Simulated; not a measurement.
# CsBr (Pm-3m): converging a phonon calculation, part 2 of 3

Aim: how dense must the meshes and how high the cutoff be for the phonons of CsBr (Pm-3m)?

DFT PBE, scalar-relativistic, plane waves, PAW.

So far, highest frequency on the path or at a solved wavevector (cm⁻¹): step 3 (the dispersion) 99.7; step 4 (q mesh 2×2×2) 99.7. The relaxed cell has a = 4.389 Å (conventional setting).

The database entry behind the starting cell differs from later determinations by our own check (0.1 to 0.3 % short, probably kX units), so it need not match the best structure at ambient conditions.

### 7. The series together

Times are for 4 threads of Arm Neoverse V1, shared host. The runs compared:

```tsv
no.	q mesh	k-mesh	mean frequency (cm⁻¹)	zero-point energy per atom (meV)	lowest frequency on the path (cm⁻¹)	time	memory (GiB)
1	2×2×2	8×8×8	51.9	9.65	0	24 s	0.65
2	3×3×3	9×9×9	52.1	9.7	0	56 s	1.2
3	6×6×6	12×12×12	52.2	9.7	0	17 min	3.8
```

The phonon density of states has structure finer than the step of the table below, so its rows give means over 5 cm⁻¹, whole bins alone (the curve runs from 0.5 to 99.5 cm⁻¹). Peaks (cm⁻¹: height): 2×2×2, 8×8×8 28.5: 0.105, 50.5: 0.202, 55.5: 0.228, 63.5: 0.125, 68.5: 0.156; 3×3×3, 9×9×9 27.5: 0.102, 48.5: 0.185, 51.5: 0.234, 55.5: 0.209, 63.5: 0.108, 69.5: 0.152; 6×6×6, 12×12×12 27.5: 0.101, 50.5: 0.202, 68.5: 0.135.

The runs together. Phonon density of states against wavenumber; means over each step; values in 1/cm⁻¹/cell:

```tsv
wavenumber (cm⁻¹)	2×2×2, 8×8×8	3×3×3, 9×9×9	6×6×6, 12×12×12
5	7.5e-4	7.2e-4	7.1e-4
10	0.00339	0.00326	0.00341
15	0.00987	0.00917	0.00902
20	0.0207	0.0191	0.0191
25	0.0524	0.0494	0.0498
30	0.0928	0.0910	0.0894
35	0.0673	0.0677	0.0680
40	0.0778	0.0772	0.0767
45	0.131	0.130	0.127
50	0.180	0.183	0.183
55	0.164	0.166	0.168
60	0.0797	0.0858	0.0902
65	0.102	0.0924	0.0995
70	0.0956	0.1000	0.0895
75	0.0389	0.0410	0.0398
80	0.0310	0.0315	0.0324
85	0.0257	0.0257	0.0266
90	0.0165	0.0162	0.0162
95	0.0101	0.00985	0.00973
```

The runs together, line C_V. C_V against temperature; values in J/mol-atom/K:

```tsv
temperature (K)	2×2×2, 8×8×8	3×3×3, 9×9×9	6×6×6, 12×12×12
0	0	0	0
50	20.6	20.5	20.5
100	23.7	23.7	23.7
150	24.4	24.4	24.4
200	24.6	24.6	24.6
250	24.7	24.7	24.7
300	24.8	24.8	24.8
350	24.8	24.8	24.8
400	24.9	24.9	24.9
450	24.9	24.9	24.9
500	24.9	24.9	24.9
550	24.9	24.9	24.9
600	24.9	24.9	24.9
650	24.9	24.9	24.9
700	24.9	24.9	24.9
750	24.9	24.9	24.9
800	24.9	24.9	24.9
850	24.9	24.9	24.9
900	24.9	24.9	24.9
950	24.9	24.9	24.9
1000	24.9	24.9	24.9
```

### 8. Another k mesh, k-mesh 2×2×2, q mesh 2×2×2

The k mesh is changed to 2×2×2 on a small fixed q mesh, to find the coarsest that serves.

Input file input.yaml:

```yaml
crystal:
  lattice:
    - [4.3893102035, 0.0, 0.0]
    - [0.0, 4.3893102035, 0.0]
    - [0.0, 0.0, 4.3893102035]
  atoms:
    - { symbol: Cs, position: [0.0, 0.0, 0.0] }
    - { symbol: Br, position: [0.5, 0.5, 0.5] }
kpoints:
  mp_grid: { grid: [2, 2, 2] }
hamiltonian:
  xc: pbe
scf:
  occupations: { method: fixed }
output:
  eigenvalues: true
phonons:
  method: dfpt
  dielectric: true
  rigid_motions: translations
  qmesh: [2, 2, 2]
  temperatures: { t_max: 1000, t_step: 50 }
  qpath:
    path:
      - [[0.0, 0.0, 0.0], [0.0, 0.5, 0.0], [0.5, 0.5, 0.0], [0.0, 0.0, 0.0], [0.5, 0.5, 0.5], [0.0, 0.5, 0.0]]
      - [[0.5, 0.5, 0.5], [0.5, 0.5, 0.0]]
    npoints: 10
```

Started as:

```console
> dft run input.yaml --threads 4 --pin off --max-ram 7168MiB --backend cpu --events-out ev --progress --plain --runs-dir out
```

Numbers of over 12 decimals in the logs are rounded to 6 here.

What it wrote:

```text
[...]
Crystal: 2 atoms, lattice volume = 84.565 Å³
Basis set: ecut = 420 eV, 1647 PW (Γ), exchange–correlation on 60×60×60 points (8 copies of the dense FFT grid, shifted against one another)
Bands: 12, of which v1, the nominal top of the filled ones, is band 8 counted from 1 (7 counted from 0)
Symmetry: 48 space group operations
k-points: 6 of 8 (irreducible under 8 space group operations)
[...]
SCF iter   1: F=—  HF=-8457.351968 eV  |F-HF|=—  |Δ(HF+E_count)|=         —  Δρ=1.58e-3  dr2=4.93e-3  ethr=1.77e-3  ⟨swp⟩=5.7  Hψ=402  notcnv=0  defer=10
[...]
SCF iter   7: F=-8457.350957 eV  HF=-8457.350957 eV  |F-HF|=5.46e-12  |Δ(HF+E_count)|=  3.87e-10  Δρ=9.77e-8  dr2=1.06e-11  ethr=1.00e-12  ⟨swp⟩=10.2  Hψ=541  notcnv=0
SCF 1 converged in 7 iterations: F = -8457.350957 eV  dr2 = 1.06e-11
[...]
DFPT response loops at Γ: preconditioner auto → none (the input reference at scf.mixing.eps_inf says where Resta's filter doesn't serve); β = 0.50; Broyden in place of MSR1
── the response to a field inside a basis, on 6×6×6 k-points: an SCF that follows is theirs, and a resumed run solves both again ──
Bands: 9, of which v1, the nominal top of the filled ones, is band 8 counted from 1 (7 counted from 0)
k-points: 10 of 216
[...]
Eigensolver: Dense (10 Hₖ)
SCF iter   1: F=—  HF=-8457.484098 eV  |F-HF|=—  |Δ(HF+E_count)|=         —  Δρ=1.68e-3  dr2=5.65e-3  ethr=1.00e-1
[...]
SCF iter   5: F=-8457.482809 eV  HF=-8457.482809 eV  |F-HF|=2.13e-8  |Δ(HF+E_count)|=   9.83e-7  Δρ=2.83e-6  dr2=5.67e-9  ethr=1.81e-9
SCF 1 converged in 5 iterations: F = -8457.482809 eV  dr2 = 5.67e-9
[...]
WARN: field response: ε∞ stands inside a basis, on 6×6×6 points; the force constants stand on the 2×2×2 k-mesh, whose period is 8.56 times the interband length at k = (0.0000, 0.0000, 0.0000), direct gap 4.225 eV, under 14: take them and everything formed from them as unconverged, and compare with a denser kpoints.mp_grid
[...]
SCF converged after 7 iterations
Free energy (F): -8457.350957 eV
[...]
Internal energy: -8457.350957 eV  (E = F + TS)
E sigma→0 (E₀):  -8457.350957 eV
Fermi energy:    2.618513 eV
[...]
--- Band table (eV; the first three rows and the last of 6) ---
  k-point 0: bands = [... 4 lower, -3.9836, 2.5958, 2.5958, 2.5958, 6.8211, 7.5247, 7.5247, 11.4288]
  k-point 1: bands = [... 4 lower, -3.9038, 1.4175, 2.4402, 2.4402, 8.4340, 9.5270, 9.9500, 10.7336]
  k-point 2: bands = [... 4 lower, -3.8519, 2.0506, 2.0506, 2.6185, 7.7601, 8.0044, 9.6930, 9.6930]
  k-point 5: bands = [... 4 lower, -4.3215, 1.5841, 1.5841, 1.5841, 10.5591, 10.5591, 10.5591, 11.3661]
--- Phonons (Γ-DFPT): 2 representative perturbations + reference, on 6 of 8 k-points (Σ response iterations 6) ---
  k mesh reduced under 8 symmetry operations, with k and −k counted as one. Each operation leaves every solved perturbation unchanged. A smaller set is not considered because the run solves the response to a homogeneous field
  ASR residual: 8.106e-4 → 0.000e0 eV/Å²; symmetrization residual: 1.201e-6 eV/Å²
  ASR residual per site (eV/Å²): 8.11e-4 1.50e-4
  Γ frequencies (cm⁻¹): 0.00 0.00 0.00 39.57 39.57 39.57
  ε∞ (high-frequency dielectric tensor):
        2.931712     0.000000     0.000000
        0.000000     2.931712     0.000000
        0.000000     0.000000     2.931712
  ε⁰ (static dielectric tensor: ions relaxed, cell fixed):
       15.871567     0.000000    -0.000000
        0.000000    15.871567     0.000000
       -0.000000     0.000000    15.871567
  ε⁰ − ε∞ (ionic part):
       12.939855     0.000000    -0.000000
        0.000000    12.939855     0.000000
       -0.000000     0.000000    12.939855
  softest optical mode at Γ: 39.57 cm⁻¹; the repairs (sum rule, projections) moved no ω² at Γ by more than (1.30 cm⁻¹)²
  Born effective charges Z* (e; rows j = field, columns β = displacement):
    site 0:
         1.31818    0.00000    0.00000
         0.00000    1.31818    0.00000
        -0.00000    0.00000    1.31818
    site 1:
        -1.31818   -0.00000    0.00000
        -0.00000   -1.31818   -0.00000
         0.00000    0.00000   -1.31818
  Z* charge neutrality: 1.906e-3 e pre-enforcement
  solved inside a basis spanned on kpoints, on 6×6×6 k-points: ε∞ is read to err by 7.8e-3, Z* by 4.7e-2 e (field_mesh: kpoints solves on kpoints); Z* is corrected for what the basis lacks
  optical modes at Γ without the LO–TO term, one row a degenerate level:
      ω (cm⁻¹)  modes    IR ((D/Å)²/amu)
         39.57      3             2.4100
  optical modes at Γ + LO–TO along q̂ = [1.0000, 0.0000, 0.0000]:
      ω (cm⁻¹)  modes    IR ((D/Å)²/amu)
         39.57      2             1.6067
         92.07      1             0.8033
  optical modes at Γ + LO–TO along q̂ = [0.0000, 1.0000, 0.0000]:
      ω (cm⁻¹)  modes    IR ((D/Å)²/amu)
         39.57      2             1.6067
         92.07      1             0.8033
  optical modes at Γ + LO–TO along q̂ = [0.0000, 0.0000, 1.0000]:
      ω (cm⁻¹)  modes    IR ((D/Å)²/amu)
         39.57      2             1.6067
         92.07      1             0.8033
--- Phonons (arbitrary-q DFPT): 4 irreducible q on the 2×2×2 mesh ---
[...]
interpolated dispersion: 63 rows × 6 modes
[...]
zero-point energy: 0.016497 eV/cell   skipped modes (ω ≤ 0): 11, of them read as no rigid motion or as one in doubt: 8 (4.264e-2 modes/cell left out, lowest -18.60 cm⁻¹)   left out of the sums: 7.29e-3 of the cell's modes: C_V's classical limit lies that fraction below 3 k_B per atom; for a crystal, a wire or a layer, F and S can be off by more, and a phonons.interpolated_qmesh denser along its periods is the remedy for the sampling
```

Elapsed: 8.4 s, on 4 threads of Arm Neoverse V1, shared host; peak memory 0.44 GiB.

The run finished; it serves as a test, and its numbers are not taken as the result.

### 9. Another k mesh, k-mesh 4×4×4, q mesh 2×2×2

The k mesh is changed to 4×4×4 on a small fixed q mesh, to find the coarsest that serves.

Changes to input.yaml since step 8:

```diff
@@ -9,3 +9,3 @@
 kpoints:
-  mp_grid: { grid: [2, 2, 2] }
+  mp_grid: { grid: [4, 4, 4] }
 hamiltonian:
```

What it wrote:

```text
[...]
Crystal: 2 atoms, lattice volume = 84.565 Å³
Basis set: ecut = 420 eV, 1647 PW (Γ), exchange–correlation on 60×60×60 points (8 copies of the dense FFT grid, shifted against one another)
Bands: 12, of which v1, the nominal top of the filled ones, is band 8 counted from 1 (7 counted from 0)
Symmetry: 48 space group operations
k-points: 18 of 64 (irreducible under 8 space group operations, time reversal used)
[...]
SCF iter   1: F=—  HF=-8457.481603 eV  |F-HF|=—  |Δ(HF+E_count)|=         —  Δρ=2.91e-4  dr2=5.90e-5  ethr=1.77e-3  ⟨swp⟩=6.1  Hψ=1239  notcnv=0  defer=33
[...]
SCF iter   8: F=-8457.481913 eV  HF=-8457.481913 eV  |F-HF|=6.18e-11  |Δ(HF+E_count)|=  3.49e-10  Δρ=2.27e-7  dr2=8.46e-11  ethr=1.00e-12  ⟨swp⟩=6.9  Hψ=1560  notcnv=0
SCF 1 converged in 8 iterations: F = -8457.481913 eV  dr2 = 8.46e-11
[...]
Bands: 9, of which v1, the nominal top of the filled ones, is band 8 counted from 1 (7 counted from 0)
k-points: 10 of 216
[...]
Eigensolver: Dense (10 Hₖ)
SCF iter   1: F=—  HF=-8457.481708 eV  |F-HF|=—  |Δ(HF+E_count)|=         —  Δρ=4.48e-5  dr2=1.69e-6  ethr=1.00e-1
[...]
SCF iter   3: F=-8457.481711 eV  HF=-8457.481711 eV  |F-HF|=2.43e-8  |Δ(HF+E_count)|=   8.08e-7  Δρ=4.70e-6  dr2=1.44e-8  ethr=1.86e-9
SCF 1 converged in 3 iterations: F = -8457.481711 eV  dr2 = 1.44e-8
[...]
SCF converged after 8 iterations
Free energy (F): -8457.481913 eV
[...]
Internal energy: -8457.481913 eV  (E = F + TS)
E sigma→0 (E₀):  -8457.481913 eV
Fermi energy:    2.534901 eV
[...]
--- Band table (eV; the first three rows and the last of 18) ---
  k-point 0: bands = [... 4 lower, -3.9682, 2.5143, 2.5143, 2.5143, 6.7889, 7.5107, 7.5107, 11.4335]
  k-point 1: bands = [... 4 lower, -3.9283, 1.8522, 2.4389, 2.4389, 7.8664, 7.9998, 8.6232, 11.1763]
  k-point 2: bands = [... 4 lower, -3.8874, 1.3471, 2.3601, 2.3601, 8.4336, 9.4965, 9.9088, 10.6864]
  k-point 17: bands = [... 4 lower, -4.3065, 1.5114, 1.5114, 1.5114, 10.5317, 10.5317, 10.5317, 11.3420]
[...]
ASR residual: 5.838e-4 → 0.000e0 eV/Å²; symmetrization residual: 1.119e-5 eV/Å²
  ASR residual per site (eV/Å²): 5.84e-4 3.99e-4
  Γ frequencies (cm⁻¹): 0.00 0.00 0.00 54.93 54.93 54.93
  ε∞ (high-frequency dielectric tensor):
        2.932384    -0.000000     0.000000
       -0.000000     2.932384     0.000000
        0.000000     0.000000     2.932384
  ε⁰ (static dielectric tensor: ions relaxed, cell fixed):
        9.647259    -0.000000    -0.000000
       -0.000000     9.647259     0.000000
       -0.000000     0.000000     9.647259
  ε⁰ − ε∞ (ionic part):
        6.714875    -0.000000    -0.000000
       -0.000000     6.714875     0.000000
       -0.000000     0.000000     6.714875
[...]
Born effective charges Z* (e; rows j = field, columns β = displacement):
    site 0:
         1.31810    0.00000    0.00000
        -0.00000    1.31810    0.00000
        -0.00000    0.00000    1.31810
    site 1:
        -1.31810   -0.00000    0.00000
         0.00000   -1.31810    0.00000
         0.00000    0.00000   -1.31810
  Z* charge neutrality: 1.289e-3 e pre-enforcement
  solved inside a basis spanned on kpoints, on 6×6×6 k-points, its susceptibility summed on 8×8×8: ε∞ is read to err by 6.6e-3, Z* by 1.0e-2 e (field_mesh: kpoints solves on kpoints); Z* is corrected for what the basis lacks
  optical modes at Γ without the LO–TO term, one row a degenerate level:
      ω (cm⁻¹)  modes    IR ((D/Å)²/amu)
         54.93      3             2.4097
  optical modes at Γ + LO–TO along q̂ = [1.0000, 0.0000, 0.0000]:
      ω (cm⁻¹)  modes    IR ((D/Å)²/amu)
         54.93      2             1.6064
         99.63      1             0.8032
  optical modes at Γ + LO–TO along q̂ = [0.0000, 1.0000, 0.0000]:
      ω (cm⁻¹)  modes    IR ((D/Å)²/amu)
         54.93      2             1.6064
         99.63      1             0.8032
  optical modes at Γ + LO–TO along q̂ = [0.0000, 0.0000, 1.0000]:
      ω (cm⁻¹)  modes    IR ((D/Å)²/amu)
         54.93      2             1.6064
         99.63      1             0.8032
--- Phonons (arbitrary-q DFPT): 4 irreducible q on the 2×2×2 mesh ---
[...]
interpolated dispersion: 63 rows × 6 modes
[...]
```

The job ended after 12 s (4 threads; peak memory 0.53 GiB; 42 s of CPU time).

The run finished; it serves as a test, and its numbers are not taken as the result.

### 10. Another k mesh, k-mesh 6×6×6, q mesh 2×2×2

The k mesh is changed to 6×6×6 on a small fixed q mesh, to find the coarsest that serves.

Changes to input.yaml since step 9:

```diff
@@ -9,3 +9,3 @@
 kpoints:
-  mp_grid: { grid: [4, 4, 4] }
+  mp_grid: { grid: [6, 6, 6] }
 hamiltonian:
```

What it wrote:

```text
[...]
Crystal: 2 atoms, lattice volume = 84.565 Å³
Basis set: ecut = 420 eV, 1647 PW (Γ), exchange–correlation on 60×60×60 points (8 copies of the dense FFT grid, shifted against one another)
Bands: 12, of which v1, the nominal top of the filled ones, is band 8 counted from 1 (7 counted from 0)
Symmetry: 48 space group operations
k-points: 40 of 216 (irreducible under 8 space group operations, time reversal used)
[...]
optical modes at Γ + LO–TO along q̂ = [0.0000, 1.0000, 0.0000]:
      ω (cm⁻¹)  modes    IR ((D/Å)²/amu)
         55.03      2             1.6065
         99.68      1             0.8032
  optical modes at Γ + LO–TO along q̂ = [0.0000, 0.0000, 1.0000]:
      ω (cm⁻¹)  modes    IR ((D/Å)²/amu)
         55.03      2             1.6065
         99.68      1             0.8032
--- Phonons (arbitrary-q DFPT): 4 irreducible q on the 2×2×2 mesh ---
[...]
interpolated dispersion: 63 rows × 6 modes
[...]
[key lines of the parts left out:]
SCF converged after 8 iterations
Free energy (F): -8457.482794 eV
Fermi energy:    2.533564 eV
```

It took 20 s on 4 threads; peak memory 0.54 GiB; 72 s of CPU time.

Frequencies (cm⁻¹) solved at each irreducible wavevector; negative means imaginary. Frequencies by wavevector, by row:

```tsv
q in reciprocal lattice units	star	mode 1	mode 2	mode 3	mode 4	mode 5	mode 6
0 0 0	1	0	0	0	55	55	55
0 0 -0.5	3	30.2	30.2	45.5	45.5	70.9	84.9
0 -0.5 -0.5	3	26.1	39.6	49.9	49.9	69.3	69.3
-0.5 -0.5 -0.5	1	51.1	51.1	51.1	68	68	68
```

The highest optical mode at the zone centre (no LO-TO term) is 55.0 cm⁻¹, -0.0 cm⁻¹ against the base run.

### 11. Another k mesh, q mesh 2×2×2

The k mesh is changed to 8×8×8 on a small fixed q mesh, to find the coarsest that serves.

Changes to input.yaml since step 10:

```diff
@@ -9,3 +9,3 @@
 kpoints:
-  mp_grid: { grid: [6, 6, 6] }
+  mp_grid: { grid: [8, 8, 8] }
 hamiltonian:
```

What it wrote:

```text
[...]
Crystal: 2 atoms, lattice volume = 84.565 Å³
Basis set: ecut = 420 eV, 1647 PW (Γ), exchange–correlation on 60×60×60 points (8 copies of the dense FFT grid, shifted against one another)
Bands: 12, of which v1, the nominal top of the filled ones, is band 8 counted from 1 (7 counted from 0)
Symmetry: 48 space group operations
k-points: 75 of 512 (irreducible under 8 space group operations, time reversal used)
[...]
optical modes at Γ + LO–TO along q̂ = [0.0000, 1.0000, 0.0000]:
      ω (cm⁻¹)  modes    IR ((D/Å)²/amu)
         55.04      2             1.6069
         99.69      1             0.8034
  optical modes at Γ + LO–TO along q̂ = [0.0000, 0.0000, 1.0000]:
      ω (cm⁻¹)  modes    IR ((D/Å)²/amu)
         55.04      2             1.6069
         99.69      1             0.8034
--- Phonons (arbitrary-q DFPT): 4 irreducible q on the 2×2×2 mesh ---
[...]
interpolated dispersion: 63 rows × 6 modes
[...]
[key lines of the parts left out:]
SCF converged after 8 iterations
Free energy (F): -8457.482811 eV
Fermi energy:    2.533531 eV
```

The job ended after 28 s (4 threads; peak memory 0.66 GiB).

Frequencies (cm⁻¹) solved at each irreducible wavevector; negative means imaginary. Frequencies by wavevector, by row:

```tsv
q in reciprocal lattice units	star	mode 1	mode 2	mode 3	mode 4	mode 5	mode 6
0 0 0	1	0	0	0	55	55	55
0 0 -0.5	3	30.2	30.2	45.5	45.5	70.9	84.9
0 -0.5 -0.5	3	26.1	39.6	49.9	49.9	69.3	69.3
-0.5 -0.5 -0.5	1	51.1	51.1	51.1	68	68	68
```

The highest optical mode at the zone centre (no LO-TO term) is 55.0 cm⁻¹, +0.0 cm⁻¹ against the base run.

### 12. Another k mesh, k-mesh 12×12×12, q mesh 2×2×2

The k mesh is changed to 12×12×12 on a small fixed q mesh, to find the coarsest that serves.

Changes to input.yaml since step 11:

```diff
@@ -9,3 +9,3 @@
 kpoints:
-  mp_grid: { grid: [8, 8, 8] }
+  mp_grid: { grid: [12, 12, 12] }
 hamiltonian:
```

What it wrote:

```text
[...]
Crystal: 2 atoms, lattice volume = 84.565 Å³
Basis set: ecut = 420 eV, 1647 PW (Γ), exchange–correlation on 60×60×60 points (8 copies of the dense FFT grid, shifted against one another)
Bands: 12, of which v1, the nominal top of the filled ones, is band 8 counted from 1 (7 counted from 0)
Symmetry: 48 space group operations
k-points: 196 of 1728 (irreducible under 8 space group operations, time reversal used)
[...]
optical modes at Γ + LO–TO along q̂ = [0.0000, 1.0000, 0.0000]:
      ω (cm⁻¹)  modes    IR ((D/Å)²/amu)
         55.04      2             1.6069
         99.69      1             0.8034
  optical modes at Γ + LO–TO along q̂ = [0.0000, 0.0000, 1.0000]:
      ω (cm⁻¹)  modes    IR ((D/Å)²/amu)
         55.04      2             1.6069
         99.69      1             0.8034
--- Phonons (arbitrary-q DFPT): 4 irreducible q on the 2×2×2 mesh ---
[...]
interpolated dispersion: 63 rows × 6 modes
[...]
[key lines of the parts left out:]
SCF converged after 8 iterations
Free energy (F): -8457.482811 eV
Fermi energy:    2.533533 eV
```

It took 69 s on 4 threads; peak memory 1.1 GiB; 4.5 min of CPU time.

The highest optical mode at the zone centre (no LO-TO term) is 55.0 cm⁻¹, +0.0 cm⁻¹ against the base run.

### 13. Side by side

Times are for 4 threads of Arm Neoverse V1, shared host. The runs compared:

```tsv
no.	k-mesh	lowest mode on the q mesh (acoustic modes at Γ apart) (cm⁻¹)	highest frequency on the path or at a solved wavevector (cm⁻¹)	time	memory (GiB)
1	6×6×6	26.13	99.7	20 s	0.54
2	8×8×8	26.13	99.7	28 s	0.66
3	12×12×12	26.13	99.7	69 s	1.1
```

The runs together. The phonon density of states by wavenumber; read off at these points; values in 1/cm⁻¹/cell:

```tsv
wavenumber (cm⁻¹)	6×6×6	8×8×8 = 12×12×12
0.5	1.0e-5	1.0e-5
3.5	2.8e-4	2.8e-4
5.5	7.4e-4	7.4e-4
8.5	0.00218	0.00218
11.5	0.00454	0.00454
13.5	0.00735	0.00735
16.5	0.0124	0.0124
19.5	0.0188	0.0188
21.5	0.0250	0.0250
24.5	0.0400	0.04
27.5	0.104	0.104
28.5	0.105	0.105
29.5	0.102	0.102
32.5	0.0735	0.0735
35.5	0.0659	0.0660
37.5	0.0647	0.0647
40.5	0.0778	0.0777
43.5	0.0927	0.0928
45.5	0.149	0.149
48.5	0.176	0.176
50.5	0.202	0.202
51.5	0.174	0.174
54.5	0.182	0.182
55.5	0.228	0.228
56.5	0.129	0.129
59.5	0.0675	0.0675
62.5	0.115	0.115
63.5	0.125	0.125
64.5	0.101	0.101
67.5	0.0844	0.0844
68.5	0.156	0.156
70.5	0.0781	0.0782
72.5	0.0486	0.0486
75.5	0.0367	0.0367
78.5	0.0323	0.0323
80.5	0.0303	0.0303
83.5	0.0286	0.0286
86.5	0.0219	0.0219
88.5	0.0184	0.0184
91.5	0.0145	0.0145
94.5	0.0109	0.0109
96.5	0.00823	0.00824
99.5	2.3e-4	2.4e-4
```

The runs together, line C_V. Table of C_V, 6×6×6 = 8×8×8 = 12×12×12 by temperature:

```tsv
temperature (K)	C_V, 6×6×6 = 8×8×8 = 12×12×12 (J/mol-atom/K)
0	0
50	20.6
100	23.7
150	24.4
200	24.6
250	24.7
300	24.8
350	24.8
400	24.9
450	24.9
500	24.9
550	24.9
600	24.9
650	24.9
700	24.9
750	24.9
800	24.9
850	24.9
900	24.9
950	24.9
1000	24.9
```

(Continued in part 3 of 3.)

[Logs are printed without paths, hosts, clocks, repeated set-up lines and the standing remarks that a program may print on its own settings, such as how far it seeks lower states.]

[Hosts, paths, dates, database ids (printed as entryN), source tags and the programs' standing remarks are cut or masked in the printed files.]
